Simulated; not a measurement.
# AlBO3 (R-3c): Pb_B, q = 0, part 3 of 3

Wanted: the geometry of Pb_B at charge 0 in AlBO3 (R-3c), and the states that it brings. We take a cell of 80 host atoms with 1 B taken out and 1 Pb put in.

Plane-wave PAW DFT, PBEsol, HSE06 and PBE0 form with 0.308 exact exchange; relaxation and single points of a defect supercell.

So far. Step 4 (Single point): Under HSE06 at the zone centre alone, the highest filled state is spin up, spread over 6 of 80 atoms, and the lowest empty one, 1.75 eV above it, is spin down, spread over 6 of 80 atoms.

## Step 5: Single point on the relaxed structure

Level of this step: plane-wave PAW DFT, HSE06; single point of a supercell.

The energy is taken again at one point at (¼, ¼, ¼), on the same structure.

The sampling is now one point at (¼, ¼, ¼).

Input file q0_M1.hybq/input.yaml:

```yaml
crystal:
  checkpoint: "../q0_M1.hrelax.run"
  host: checkpoint
basis:
  ecutwfc: 420
  xc_grid: 2
hamiltonian:
  xc: hse06
kpoints:
  mp_grid: { grid: [1, 1, 1], shift: [0.25, 0.25, 0.25] }
magnetization:
  spin_polarized: true
  initial_magnetization: 1
  spin_locking: { lock_magnetization: hard }
scf:
  occupations: { method: fixed }
  max_iter: 100
output:
  forces: true
  charged_corrections:
    epsilon: [3.35, 3.35, 3.06]
    static_epsilon: [8.63, 8.63, 8.51]
    defect_position: [0.625, 0.625, 0.125]
  eigenvalues: true
checkpoint:
  read: "../q0_M1.hrelax.run"
  write: "../q0_M1.hybq.run"
  compress: false
  write_wavefunctions: false
  write_every: 100000
```

On the command line:

```console
> dft run input.yaml --threads 32 --pin off --max-ram 84787MiB --backend cuda --events-out ev --progress --plain --runs-dir out --max-vram 78GiB
```

Numbers of over 12 decimals in the logs are rounded to 6 here.

The log of the run:

```text
[...]
Warning: kpoints.mp_grid.shift: disabling space-group detection — at a shift other than 0 and half a step a hybrid functional's run that is held to the crystal's symmetry can end above its lowest state, and by default nothing tells of it, so the full k-mesh [...]
[...]
GPU FFT provider: cuFFT
GPU libraries: cuBLAS 13.8.1, cuFFT 12.4.0, cuSOLVER 12.3.2
[...]
Crystal: 80 atoms, lattice volume = 635.403 Å³
Basis set: ecut = 420 eV, 12439 PW (Γ), exchange–correlation on 144×144×144 points (8 copies of the dense FFT grid, shifted against one another)
Bands: 278, of which v1, the nominal top of the filled ones, is band 198 counted from 1 (197 counted from 0)
Symmetry: 1 space group operations
k-points: 1
[...]
GPU buffer pool allocated for 373248 grid points (all kernels)
[...]
Frozen-core exchange: fock
[...]
SCF iter   7: F=-50175.239921 eV  HF=-50175.239921 eV  |Δ(HF+E_count)|=   1.11e-9  Δρ=9.42e-8 (↑9.42e-8 ↓8.76e-8)  dr2=1.03e-10  dr2_m=1.85e-11  M=1.000 μB ∫|m|=1.198 μB sched 1.00e-12)  Hψ=1510
SCF 2 converged in 7 iterations: F = -50175.239921 eV  dr2 = 1.03e-10
[...]
Magnetization: 1.0000 μB (198.0000 up, 197.0000 down)
Absolute magnetization: 1.1408 μB (∫|ρ↑−ρ↓|, with the PAW one-centre terms)
[...]
Per-site moments (μB) at R_I (Å): [(3.5401259736793775e-6, 0.773098), (-2.1985190832753026e-5, 0.782524), (-7.454351256484266e-5, 0.562844), [... 6 left out ...]
Free energy (F): -50175.239922 eV
[...]
Internal energy: -50175.239922 eV  (E = F + TS)
E sigma→0 (E₀):  -50175.239922 eV
Fermi energy:    10.278222 (↑ 10.278222, ↓ 6.915895) eV
[...]
--- Forces (eV/Å), atoms counted from 1 ---
  atom   1  Al     0.00344869    -0.00222900    -0.00327941
  atom   2  Al     0.00130431     0.00173562     0.00306106
  [... 4 atoms left out ...]
  [... 74 more lines of this table ...]
  max |Σ_I F_I| component: 3.49e-5 eV/Å
--- Band table (eV) ---
[...]
```

Elapsed: 9.8 s, on 1 × NVIDIA GB200 with 32 threads of Arm Neoverse V2, shared host; peak memory 2 GiB.

Under HSE06 at one point at (¼, ¼, ¼) the largest force component on this structure is 0.02 eV/Å. Filled and empty levels lie 1.75 eV apart.

The largest moments in the atoms' spheres: O26 0.17, O80 0.17, O45 0.17, Pb63 0.11, O69 0.02, O68 0.02 μB.

## Step 6: Single point, PBE0 form with 0.308 exact exchange

PBE0 form with 0.308 exact exchange on the same structure is run to see how far the result rests on the functional; the sampling changes too, to the zone centre alone, so differences hold both changes.

The sampling is now the zone centre alone.

q0_M1.hyb2/input.yaml, as its differences from q0_M1.hybq/input.yaml of step 5:

```diff
@@ -7,5 +7,5 @@
 hamiltonian:
-  xc: hse06
+  xc: { preset: pbe0, exx: 0.308 }
 kpoints:
-  mp_grid: { grid: [1, 1, 1], shift: [0.25, 0.25, 0.25] }
+  mp_grid: { grid: [1, 1, 1] }
 magnetization:
@@ -26,3 +26,3 @@
   read: "../q0_M1.hrelax.run"
-  write: "../q0_M1.hybq.run"
+  write: "../q0_M1.hyb2.run"
   compress: false
```

The log of the run:

```text
[...]
Warning: checkpoint.read: hamiltonian.xc differs: saved hse06, current {"exchange":"pbe","correlation":"pbe","exx":{"coeff":0.308,"omega":null}}; the SCF iterates under this deck's functional from the saved state
Warning: checkpoint.read: where the exact-exchange loop starts from the saved orbitals it accepts no state on its first cycle, because this run solves another Hamiltonian than the state is shown to have been converged in: a small first step does not show that [...]
[...]
GPU FFT provider: cuFFT
GPU libraries: cuBLAS 13.8.1, cuFFT 12.4.0, cuSOLVER 12.3.2
[...]
Crystal: 80 atoms, lattice volume = 635.403 Å³
Basis set: ecut = 420 eV, 12439 PW (Γ), exchange–correlation on 144×144×144 points (8 copies of the dense FFT grid, shifted against one another)
Bands: 278, of which v1, the nominal top of the filled ones, is band 198 counted from 1 (197 counted from 0)
Symmetry: 3 space group operations
[...]
SCF 1 converged in 7 iterations: F = -50183.672347 eV  dr2 = 6.36e-8
[...]
hybrid outer 1: dexx = +1.215e-2 eV, tail = 1.08e-5 eV
[...]
SCF 2 converged in 6 iterations: F = -50183.672358 eV  dr2 = 3.48e-11
[...]
Magnetization: 1.0000 μB (198.0000 up, 197.0000 down)
Absolute magnetization: 1.1553 μB (∫|ρ↑−ρ↓|, with the PAW one-centre terms)
[...]
Per-site moments (μB) at R_I (Å): [(1.8186147642128613e-6, 0.773098), (-2.367001165274359e-5, 0.782524), (-7.63178416748909e-5, 0.562844), [... 6 left out ...]
Free energy (F): -50183.672358 eV
[...]
Internal energy: -50183.672358 eV  (E = F + TS)
E sigma→0 (E₀):  -50183.672358 eV
Fermi energy:    9.619852 (↑ 9.619852, ↓ 6.120952) eV
[...]
--- Forces (eV/Å), atoms counted from 1 ---
  atom   1  Al     0.00935338     0.00005617     0.00187043
  atom   2  Al     0.00360990    -0.00020933     0.00243892
  [... 4 atoms left out ...]
  [... 74 more lines of this table ...]
  max |Σ_I F_I| component: 7.01e-5 eV/Å
--- Band table (eV) ---
[...]
```

It took 6.2 s on 1 × NVIDIA GB200 with 32 threads; peak memory 1.9 GiB; 18 s of CPU time.

Under PBE0 form with 0.308 exact exchange at the zone centre alone the largest force component on this structure is 0.09 eV/Å. Filled and empty levels lie 2.98 eV apart, against 1.75 eV under HSE06 at the same k-points.

The largest moments in the atoms' spheres: O80 0.17, O26 0.17, O45 0.17, Pb63 0.11, O68 0.02, O67 0.02 μB.

From the caveats of place-levels on the PBE0 form with 0.308 exact exchange run of this state at the zone centre alone, each cut to its opening words:

- charge 0 (1 μB): its only k-point is the zone centre, where a defect's energies can be off by tenths of an eV or more
- charge 0 (1 μB): its alignment with the host at atomic sites is doubtful: the mean over the far sites moves by +0.1116 eV from their farther parts to their nearer, more than [...]
- charge 0 (1 μB): its displacements don't fall off away from the defect: farther atoms stand 0.028 Å off the host's places
- charge 0 (1 μB): flagged: stability check not made

## Step 7: Outcome

- charge: 0
- total moment: 1.00 μB, locked in the input
- energy gained in the first finished relaxation of this state as set up: 47.44 eV, from the randomly displaced start
- largest displacement from the ideal sites (HSE06): 0.60 Å, counted against the far atoms
- neighbours of Pb63 (HSE06): O 2.00, O 2.00, O 2.00, O 2.52, O 2.52, O 2.52 Å
- move of Pb63 off its site: 0.29 Å
- highest filled state at the first k-point: spin up, spread over 6 of 80 atoms
- lowest empty state at the first k-point: 1.75 eV above it, spin down, spread over 6 of 80 atoms
- largest moment in an atom's sphere: 0.17 μB on O26, 2.0 Å from the centre; 2 others come within a tenth of that
- largest contact hyperfine coupling: 34052 MHz (207Pb, Pb63)
- largest moment in an atom's sphere: 0.17 μB on O26, 2.0 Å from the centre; 2 others come within a tenth of that
- largest moment in an atom's sphere: 0.17 μB on O80, 2.0 Å from the centre; 2 others come within a tenth of that

In words: At charge 0 the cell relaxes by 47.44 eV from its start (a figure that depends in part on that start) in its first finished relaxation; after the last one (HSE06) atoms stand up to 0.60 Å from the ideal sites; at the first k-point the highest filled state is spread over 6 of 80 atoms and the lowest empty one lies 1.75 eV above it. place-levels (PBE0 form with 0.308 exact exchange) holds charge 0 at 1 μB, and puts (0/−1) at 5.13 eV above the valence top, with a gap of 9.38 eV. The energy fell by 47.444 eV from the randomly displaced start; against the sites as typed, O45 ends farthest off, by 0.61 Å, once the mean shift is taken out. Under HSE06, from the first step to the last the energy fell by 0.057 eV, and the largest move was 0.032 Å (O45 and 2 other atoms alike). Limits: sampling at the zone centre alone can move energies of charged and open-shell states by tenths of an eV or more in cells of this size; the images are only 9.0 Å apart; spin–orbit coupling, which can matter with heavy atoms, is left out; the structures are those of HSE06.

[Logs are printed without paths, hosts, clocks, repeated set-up lines and the standing remarks that a program may print on its own settings, such as how far it seeks lower states.]

[Hosts, paths, dates, database ids (printed as entryN), source tags and the programs' standing remarks are cut or masked in the printed files.]

[A defect's name tells the site on which it was built; relaxed atoms can leave that site.]

[For some hosts the program warned that the k-mesh of the response run may be too coarse for force constants and the static dielectric constant; such warnings are not shown here.]
